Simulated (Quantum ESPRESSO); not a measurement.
# Al L₃ ELNES/XANES of AlCl3 (C2/m) from DFT, part 3 of 4

Aim: the near-edge shape at the Al L₃ edge of AlCl3 (C2/m), and what the core hole does to it.

Quantum ESPRESSO 7.5; X-ray absorption near-edge structure, plane-wave PAW LDA, one-electron final states by a Lanczos continued fraction.

So far. Step 2 (Ground state of the crystal): The mesh shows a gap of 5.06 eV, so the hole is first treated in a charged cell, without the excited electron. Step 3 (Spectrum without a core hole, Al atom 7): Main maxima below 24 eV (height): 0.6 eV (1.28), 3.2 eV (1.79), 4.4 eV (1.67), 7.2 eV (1.26), 14.4 eV (1.04) and 17.8 eV (1.04). At an L edge the dipole rule allows s and d final states: the first features are the absorber's empty s states, and d weight takes over some eV higher.

## 8. Spectrum with FCH, Al atom 7

The Lanczos recursion gives the spectrum without computing empty bands; each polarisation needs a run of its own on the full k mesh. xe0 is set between filled and empty states, and states below it are cut. The file of filecore holds the core orbital, taken from the hole-free data set.

File xspectra.in:

```
&input_xspectra
   calculation='xanes_dipole', edge='L3'
   prefix='x', outdir='tmp', xiabs=2, xe0=3.7727
   xonly_plot=.false., x_save_file='xanes.sav'
   xniter=3000, xcheck_conv=20, xerror=0.005
   xcoordcrys=.false., xepsilon(1)=1, xepsilon(2)=0, xepsilon(3)=0
/
&plot
   xnepoint=413, xemin=-10, xemax=45, terminator=.true., cut_occ_states=.true.
   xgamma=0.4
/
&pseudos
   filecore='../Al.wfc'
/
&cut_occ
   cut_desmooth=0.1, cut_stepl=0.05, cut_stepu=0.05, cut_ierror=1e-5
/
5 5 4 0 0 0
```

xspectra_1.in, as its differences from xspectra.in of step 8:

```diff
@@ -5,3 +5,3 @@
    xniter=3000, xcheck_conv=20, xerror=0.005
-   xcoordcrys=.false., xepsilon(1)=1, xepsilon(2)=0, xepsilon(3)=0
+   xcoordcrys=.false., xepsilon(1)=0, xepsilon(2)=1, xepsilon(3)=0
 /
```

xspectra_2.in, as its differences from xspectra_1.in of step 8:

```diff
@@ -5,3 +5,3 @@
    xniter=3000, xcheck_conv=20, xerror=0.005
-   xcoordcrys=.false., xepsilon(1)=0, xepsilon(2)=1, xepsilon(3)=0
+   xcoordcrys=.false., xepsilon(1)=0, xepsilon(2)=0, xepsilon(3)=1
 /
```

The run is started by

```
OMP_NUM_THREADS=1 mpirun --oversubscribe --bind-to none -np 4 xspectra.x -nk 4 -in xspectra.in > xspectra.out
```

What it wrote:

```text
     [... banner and references ...]
Reading input_file

     calculation: xanes_dipole

     xepsilon  [cartesian coordinates]:   1.000000   0.000000   0.000000

     xonly_plot: FALSE
        => complete calculation: Lanczos + spectrum plot

     filecore (core-wavefunction file): ../Al.wfc

     main plot parameters:
        cut_occ_states: TRUE
        gamma_mode:  constant
        -> using xgamma [eV]:  0.40
        xemin [eV]: -10.00
        xemax [eV]:  45.00
        xnepoint:  413
        xe0 [eV]:   3.772700 (energy zero read in input file)

     WARNING: variable ef_r is obsolete

                      Reading SCF save directory: x.save

     tmp/x.save/

     Exchange-correlation= PZ
                           (   1   1   0   0   0   0   0)

     G-vector sticks info

                           Getting the Fermi energy

     From SCF save directory:
        ehomo [eV]:    2.0185 (highest occupied level)
        elumo [eV]:    5.5269 (lowest occupied level)
        ef    [eV]:    2.0185

     -> ef (in eV) will be written in x_save_file

                           Energy zero of the spectrum

     -> ef will NOT be used as energy zero of the spectrum
       (because xe0 read in input file)

     G-vector sticks info

     bravais-lattice index     =            0
     lattice parameter (alat)  =      11.1682  a.u.
     unit-cell volume          =    1192.3760 (a.u.)^3
     number of atoms/cell      =            8
     number of atomic types    =            3
     number of electrons       =        48.00
     number of Kohn-Sham states=           28
     kinetic-energy cutoff     =      46.0000  Ry
     charge density cutoff     =     260.0000  Ry
     Exchange-correlation= PZ
                           (   1   1   0   0   0   0   0)

     celldm(1)=  11.168192  celldm(2)=   0.000000  celldm(3)=   0.000000
     celldm(4)=   0.000000  celldm(5)=   0.000000  celldm(6)=   0.000000

     crystal axes: (cart. coord. in units of alat)
               a(1) = (   0.500342  -0.865828   0.000000 )
               a(2) = (   0.500342   0.865828   0.000000 )
               a(3) = (  -0.325778   0.000000   0.987952 )

     reciprocal axes: (cart. coord. in units 2 pi/alat)
               b(1) = (  0.999316 -0.577482  0.329525 )
               b(2) = (  0.999316  0.577482  0.329525 )
               b(3) = ( -0.000000  0.000000  1.012195 )

     PseudoPot. #1 for Cl:     Pseudo is Projector augmented-wave + core cor, Zval =  7.0

     PseudoPot. #2 for Al:     Pseudo is Projector augmented-wave + core cor, Zval =  4.0

     PseudoPot. #3 for Al:     Pseudo is Projector augmented-wave + core cor, Zval =  3.0

     atomic species   valence    mass     pseudopotential
     Cl                7.00     1.00000     Cl( 1.00)
     Al0               4.00     1.00000     Al( 1.00)
     Al                3.00     1.00000     Al( 1.00)

      2 Sym. Ops. (no inversion) found

   Cartesian axes

     site n.     atom                  positions (alat units)
         1        Cl     tau(   1) = (   0.5337836   0.0000000   0.7643786  )
         2        Cl     tau(   2) = (   0.1411235   0.0000000   0.2235736  )
         3        Cl     tau(   3) = (  -0.0041729  -0.3094295   0.7658605  )
         4        Cl     tau(   4) = (   0.6790800  -0.3094295   0.2220916  )
         5        Cl     tau(   5) = (   0.6790800   0.3094295   0.2220916  )
         6        Cl     tau(   6) = (  -0.0041729   0.3094295   0.7658605  )
         7        Al0    tau(   7) = (   0.5003424   0.5780265   0.0000000  )
         8        Al     tau(   8) = (   0.5003424  -0.5780265   0.0000000  )

     number of k points=   100

     Number of k-points >= 100: set verbosity='high' to print them.

     Dense  grid:    84499 G-vectors     FFT dimensions: (  60,  60,  60)

     Smooth grid:    50209 G-vectors     FFT dimensions: (  50,  50,  54)

     The potential is recalculated from file :
     tmp/x.save/charge-density

     Starting wfcs are   32 atomic wfcs
     Checking if some PAW data can be deallocated...

               Reading core wavefunction file for the absorbing atom

     ../Al.wfc successfully read

                              Attributing the PAW radii
                     for the absorbing atom [units: Bohr radius]

        PAW proj 1: r_paw(l= 0)= 2.85  (1.5*r_cut)
        PAW proj 2: r_paw(l= 0)= 2.85  (1.5*r_cut)
        PAW proj 3: r_paw(l= 1)= 3.00  (1.5*r_cut)
        PAW proj 4: r_paw(l= 1)= 3.00  (1.5*r_cut)
        PAW proj 5: r_paw(l= 2)= 2.85  (1.5*r_cut)
        PAW proj 6: r_paw(l= 2)= 2.85  (1.5*r_cut)

        NB: The calculation will not necessary use all these r_paw values.
            - For a edge in the electric-dipole approximation,
              only the r_paw(l=1) values are used.
            - For a K edge in the electric-quadrupole approximation,
              only the r_paw(l=2) values are used.

            - For a L2 or L3 edge in the electric-quadrupole approximation,

              all projectors (s, p and d) are used.

     init_gipaw_1: projectors nearly linearly dependent:
     ntyp =  2, l/n1/n2 =  2 2 1  0.99901522
     init_gipaw_1: projectors nearly linearly dependent:
     ntyp =  3, l/n1/n2 =  2 2 1  0.99927789

                          Starting XANES calculation
                     in the electric dipole approximation
     Method of calculation based on the Lanczos recursion algorithm
        - STEP 1: Construction of a kpoint-dependent Lanczos basis,
          in which the Hamiltonian is tridiagonal (each 'iter'
          corresponds to the calculation of one more Lanczos vector)
        - STEP 2: Calculation of the cross-section as a continued fraction
          averaged over the k-points.

     ... Begin STEP 1 ...

        Radial transition matrix element(s) used in the calculation of the
        initial vector of the Lanczos basis (|tilde{phi}_abs> normalized)
l =  2    Radial matrix element proj. ( 1)=    0.44920250
l =  2    Radial matrix element proj. ( 2)=    0.46446296
l =  0    Radial matrix element proj. ( 1)=    0.27893331
l =  0    Radial matrix element proj. ( 2)=    0.11056151
NB: the    25 k-point are not all listed below because npool=  4

               Lanczos Number                 1  of            4

        |-------------------------------------------------------------
        ! k-point #     1:  ( 0.0000,  0.0000,  0.0000),  0.0200,   1
        |-------------------------------------------------------------
        |   Norm of the initial Lanczos vector: 0.36404400E+00
        |   Estimated error at iter     20:   1.00372243
        |   Estimated error at iter     40:   0.37930765
        |   Estimated error at iter     60:   0.30862522
        |   Estimated error at iter     80:   0.16537376
        |   Estimated error at iter    100:   0.12517745
[...]
!   => CONVERGED at iter    360 with error=  0.00432481
        |-------------------------------------------------------------
        ! k-point #     2:  ( 0.0000,  0.0000,  0.2530),  0.0200,   1
        |-------------------------------------------------------------
        |   Norm of the initial Lanczos vector: 0.36404847E+00
[...]
|   Estimated error at iter    260:   0.01217474
        |   Estimated error at iter    280:   0.01274007
        |   Estimated error at iter    300:   0.01225705
        !   => CONVERGED at iter    320 with error=  0.00370479
        |-------------------------------------------------------------
     [... 97 further k-points ...]
        ! k-point #    25:  ( 0.3997,  0.0000,  0.1318),  0.0200,   1
        |-------------------------------------------------------------
        |   Norm of the initial Lanczos vector: 0.36405710E+00

     Results of STEP 1 successfully written in x_save_file
     x_save_file name:
     ->  xanes.sav
     x_save_file version:  2

     ... End STEP 1 ...

     ... Begin STEP 2 ...

     The spectrum is calculated using the following parameters:
        xe0 [eV]:    3.7727
        the occupied states are elimintate from the spectrum
        xemin [eV]: -10.00
        xemax [eV]:  45.00
        xnepoint:  413
        constant broadening parameter [eV]:    0.400
        Core level energy [eV]:  -72.50
         (from electron binding energy of neutral atoms in X-ray data booklet)

     Cross-section successfully written in xanes.dat

     ... End STEP 2 ...

                                END JOB XSpectra
```

Run time: 8.9 min. Hardware: 4 MPI ranks of Intel Xeon Platinum 8375C at 2.90GHz (Ice Lake), shared host; peak memory 0.15 GiB; 36 min of CPU time.

The Al L₃ spectrum, Al atom 7, full core hole (charged cell) (energy from the lowest empty level; intensity scaled to a mean of 1 over the first 20 eV; the points at xe0, where the cut of filled states can leave a spike, are interpolated; polarised curves are means over the symmetry-equivalent atoms):

| E (eV) | isotropic | ε ∥ x | ε ∥ y | ε ∥ z |
| --- | --- | --- | --- | --- |
| -2.0 | 0.07 | 0.08 | 0.08 | 0.05 |
| -1.0 | 0.15 | 0.19 | 0.19 | 0.09 |
| 0.0 | 0.88 | 1.11 | 1.09 | 0.42 |
| 1.0 | 0.39 | 0.49 | 0.46 | 0.24 |
| 2.0 | 0.99 | 1.16 | 1.12 | 0.70 |
| 3.0 | 1.76 | 2.00 | 1.74 | 1.52 |
| 4.0 | 1.04 | 1.18 | 1.07 | 0.88 |
| 5.0 | 1.60 | 1.59 | 1.76 | 1.46 |
| 6.0 | 1.50 | 1.66 | 1.66 | 1.18 |
| 7.0 | 1.24 | 1.39 | 1.45 | 0.88 |
| 8.0 | 1.19 | 1.31 | 1.48 | 0.77 |
| 9.0 | 1.23 | 1.30 | 1.58 | 0.80 |
| 10.0 | 0.76 | 0.75 | 1.00 | 0.52 |
| 11.0 | 0.53 | 0.51 | 0.70 | 0.37 |
| 12.0 | 0.55 | 0.57 | 0.71 | 0.39 |
| 13.0 | 0.67 | 0.67 | 0.81 | 0.52 |
| 14.0 | 0.79 | 0.79 | 0.91 | 0.65 |
| 15.0 | 0.91 | 0.91 | 1.05 | 0.78 |
| 16.0 | 0.98 | 0.92 | 1.09 | 0.94 |
| 17.0 | 0.99 | 0.87 | 1.16 | 0.93 |
| 18.0 | 1.02 | 0.91 | 1.18 | 0.99 |
| 19.0 | 1.04 | 0.89 | 1.18 | 1.04 |
| 20.0 | 0.89 | 0.77 | 1.02 | 0.89 |
| 21.0 | 0.84 | 0.75 | 0.97 | 0.82 |
| 22.0 | 0.84 | 0.74 | 0.94 | 0.85 |
| 23.0 | 0.77 | 0.63 | 0.83 | 0.84 |
| 24.0 | 0.74 | 0.62 | 0.75 | 0.85 |
| 25.0 | 0.67 | 0.57 | 0.64 | 0.79 |
| 26.0 | 0.60 | 0.53 | 0.60 | 0.68 |
| 27.0 | 0.66 | 0.56 | 0.66 | 0.76 |
| 28.0 | 0.70 | 0.61 | 0.70 | 0.81 |
| 29.0 | 0.67 | 0.60 | 0.64 | 0.76 |
| 30.0 | 0.69 | 0.62 | 0.63 | 0.81 |
| 31.0 | 0.73 | 0.69 | 0.62 | 0.88 |
| 32.0 | 0.79 | 0.73 | 0.63 | 1.00 |

Main maxima below 24 eV (height): 0.1 eV (1.01), 3.2 eV (1.90), 5.5 eV (1.70), 7.2 eV (1.25), 8.8 eV (1.27) and 19.1 eV (1.04). 

The hole costs E(hole) − E(ground) = 70.80 eV, and the lowest empty level of the hole cell lies at 5.53 eV, which puts the zero at 76.33 eV. Two terms are added: -0.74 eV, since the hole is spin-paired here and a spin-polarised one costs that much less in the free atom (computed apart); −0.15 eV, a third of the tabulated L₂–L₃ splitting, since the scalar-relativistic hole is their mean. The photon energy is then 75.44 eV. The tabulated edge of the element is 72.5 eV. The functional and the charged cell's background leave an error of a few eV in such absolute values.

## 9. Another broadening

The final state's lifetime shortens with energy, so measured features broaden above the edge; the saved Lanczos coefficients are redrawn with a width that grows.

File xspectra_plot.in:

```
&input_xspectra
   calculation='xanes_dipole', edge='L3'
   prefix='x', outdir='tmp', xiabs=2, xe0=3.7727
   xonly_plot=.true., x_save_file='xanes.sav'
   xniter=3000, xcheck_conv=20, xerror=0.005
   xcoordcrys=.false., xepsilon(1)=1, xepsilon(2)=0, xepsilon(3)=0
/
&plot
   xnepoint=413, xemin=-10, xemax=45, terminator=.true., cut_occ_states=.true.
   gamma_mode='variable', gamma_energy(1)=4, gamma_energy(2)=25, gamma_value(1)=0.3, gamma_value(2)=2.5
/
&pseudos
   filecore='../Al.wfc'
/
&cut_occ
   cut_desmooth=0.1, cut_stepl=0.05, cut_stepu=0.05, cut_ierror=1e-5
/
5 5 4 0 0 0
```

The run is started by

```
OMP_NUM_THREADS=1 xspectra.x -in xspectra_plot.in > xspectra_plot.out
```

What it wrote:

```text
     [... banner and references ...]
Reading input_file
     -------------------------------------------------------------------------

     calculation: xanes_dipole

     xonly_plot: TRUE
        => only the spectrum plot

     main plot parameters:
        cut_occ_states: TRUE
        gamma_mode:  variable
        -> first, constant up to point ( 4.00, 0.30) [eV]
        -> then, linear up to point (25.00, 2.50) [eV]
        -> finally, constant up to xemax
        xemin [eV]: -10.00
        xemax [eV]:  45.00
        xnepoint:  413
[...]
xemin [eV]: -10.00
        xemax [eV]:  45.00
        xnepoint:  413
        energy-dependent broadening parameter:
         -> first, constant up to point ( 4.00, 0.30) [eV]
         -> then, linear up to point (25.00, 2.50) [eV]
         -> finally, constant up to xemax
        Core level energy [eV]:  -72.50
         (from electron binding energy of neutral atoms in X-ray data booklet)

     Cross-section successfully written in xanes.dat

     -------------------------------------------------------------------------
                                END JOB XSpectra
     -------------------------------------------------------------------------
[key lines of the parts left out:]
Fermi level [eV]:   2.0185
```

Run time: 16 s. Hardware: 1 MPI rank; peak memory 0.05 GiB.

With a Lorentzian half width 0.3 eV up to 4 eV, rising linearly to 2.5 eV at 25 eV (counted from xe0, 1.8 eV below the zero used here), the maxima are 0.1 eV (1.26), 2.1 eV (1.21), 3.2 eV (1.94), 5.3 eV (1.58) and 17.9 eV (0.93).

## 10. Spectrum with FCH, other settings, Al atom 7

Another set-up is tried: terminator from yes to no and limit of Lanczos steps from 3000 to 60.

File xspectra.in:

```
&input_xspectra
   calculation='xanes_dipole', edge='L3'
   prefix='x', outdir='tmp', xiabs=2, xe0=3.7727
   xonly_plot=.false., x_save_file='xanes.sav'
   xniter=60, xcheck_conv=20, xerror=0.005
   xcoordcrys=.false., xepsilon(1)=1, xepsilon(2)=0, xepsilon(3)=0
/
&plot
   xnepoint=413, xemin=-10, xemax=45, terminator=.false., cut_occ_states=.true.
   xgamma=0.4
/
&pseudos
   filecore='../Al.wfc'
/
&cut_occ
   cut_desmooth=0.1, cut_stepl=0.05, cut_stepu=0.05, cut_ierror=1e-5
/
3 3 3 0 0 0
```

The run is started by

```
OMP_NUM_THREADS=1 mpirun --oversubscribe --bind-to none -np 4 xspectra.x -nk 4 -in xspectra.in > xspectra.out
```

What it wrote:

```text
     [... banner and references ...]
Reading input_file

     calculation: xanes_dipole

     xepsilon  [cartesian coordinates]:   1.000000   0.000000   0.000000

     xonly_plot: FALSE
        => complete calculation: Lanczos + spectrum plot

     filecore (core-wavefunction file): ../Al.wfc

     main plot parameters:
        cut_occ_states: TRUE
        gamma_mode:  constant
        -> using xgamma [eV]:  0.40
        xemin [eV]: -10.00
        xemax [eV]:  45.00
        xnepoint:  413
        xe0 [eV]:   3.772700 (energy zero read in input file)

[...]
Results of STEP 1 successfully written in x_save_file
     x_save_file name:
     ->  xanes.sav
     x_save_file version:  2

     ... End STEP 1 ...

     ... Begin STEP 2 ...

     The spectrum is calculated using the following parameters:
        xe0 [eV]:    3.7727
        the occupied states are elimintate from the spectrum
        xemin [eV]: -10.00
        xemax [eV]:  45.00
        xnepoint:  413
        constant broadening parameter [eV]:    0.400
        Core level energy [eV]:  -72.50
         (from electron binding energy of neutral atoms in X-ray data booklet)

     Cross-section successfully written in xanes.dat

     ... End STEP 2 ...

                                END JOB XSpectra
```

Wall time 33 s (4 MPI ranks); peak memory 0.15 GiB.

No converged result was reached; the numbers in the log don't describe the system.

The fault put into the input: a short continued fraction without a terminator.

The first core-hole run, which has the sound setting, is the one that is kept.

## 11. The atom with a core hole

The transition-state run needs a data set with half a core electron removed.

File Al.lda-n-kjpaw-2phch.ld1.in:

```
&input
   title='Al', zed=13., rel=1, iswitch=3, dft='PZ',
   config='1s2 2s2 2p5.5 3s2 3p1.5 3d-1'
/
&inputp
   file_pseudopw='Al.lda-n-kjpaw-2phch.UPF', author='',
   lpaw=.true.,
   pseudotype=3,
   lloc=-1,
   rcloc=1.9,
   which_augfun='PSQ',
   rmatch_augfun_nc=.true.,
   nlcc=.true.,
   new_core_ps=.true.,
   rcore=1.8,
   tm=.true.,
   zval=3.5,
   lgipaw_reconstruction=.true., use_paw_as_gipaw=.true.
/
6
3S  1  0  2.00  0.00  1.70  1.90  0.0
3S  1  0  0.00  6.00  1.70  1.90  0.0
3P  2  1  1.50  0.00  1.70  2.00  0.0
3P  2  1  0.00  3.50  1.70  2.00  0.0
3D  3  2  0.00  0.10  1.70  1.90  0.0
3D  3  2  0.00  0.30  1.70  1.90  0.0
```

The run is started by

```
ld1.x < Al.lda-n-kjpaw-2phch.ld1.in > Al.lda-n-kjpaw-2phch.ld1.out
```

What it wrote:

```text
     [... banner and references ...]
PAW data will be used for GIPAW calculation
     --------------------------- All-electron run ----------------------------

     Al
     scalar relativistic calculation

     atomic number is 13.00
     dft =PZ   lsd =0 sic =0 latt =0  beta=0.20 tr2=1.0E-14
     Exchange-correlation= PZ
                           (   1   1   0   0   0   0   0)
     mesh =1135 r(mesh) = 100.48924 a.u. xmin = -7.00 dx = 0.01250
     1 Ry =  13.60569312 eV, c = 137.03599908

     n l     nl                  e(Ry)          e(Ha)          e(eV)
[...]
2 1     3P   1( 1.50)       -0.25666       -0.25666        0.00000

     eps = 3.3E-16  iter =  3

     Etot =    -480.918274 Ry,    -240.459137 Ha,   -6543.226449 eV
     Etotps =   -37.692698 Ry,     -18.846349 Ha,    -512.835286 eV

     Ekin =       7.764578 Ry,       3.882289 Ha,     105.642469 eV
     Encl =     -15.377599 Ry,      -7.688800 Ha,    -209.222894 eV
     Ehrt =       4.153523 Ry,       2.076762 Ha,      56.511562 eV
     Ecxc =     -34.233201 Ry,     -17.116600 Ha,    -465.766423 eV
     (Ecc =      -0.638324 Ry,      -0.319162 Ha,      -8.684847 eV)

     ---------------------- End of pseudopotential test ----------------------
```

Run time: 0.83 s. Hardware: 1 MPI rank; peak memory 0.13 GiB.

(Part 3 of 4 ends here.)

[Banner, clock and machine lines of the logs are left out without a mark of their own.]

[Logs are printed without paths, hosts, clocks, repeated set-up lines and the standing remarks that a program may print on its own settings, such as how far it seeks lower states.]

[Hosts, paths, dates, database ids (printed as entryN), source tags and the programs' standing remarks are cut or masked in the printed files.]

[Lists of maxima count a maximum above −3 eV only where it reaches 4 % of the highest in the window and stands out from its surroundings by 2 % of it (1.5 % where it reaches 55 %); shoulders and weaker maxima are passed over, and of the rest the first, up to two pre-edge ones and the few strongest are named.]
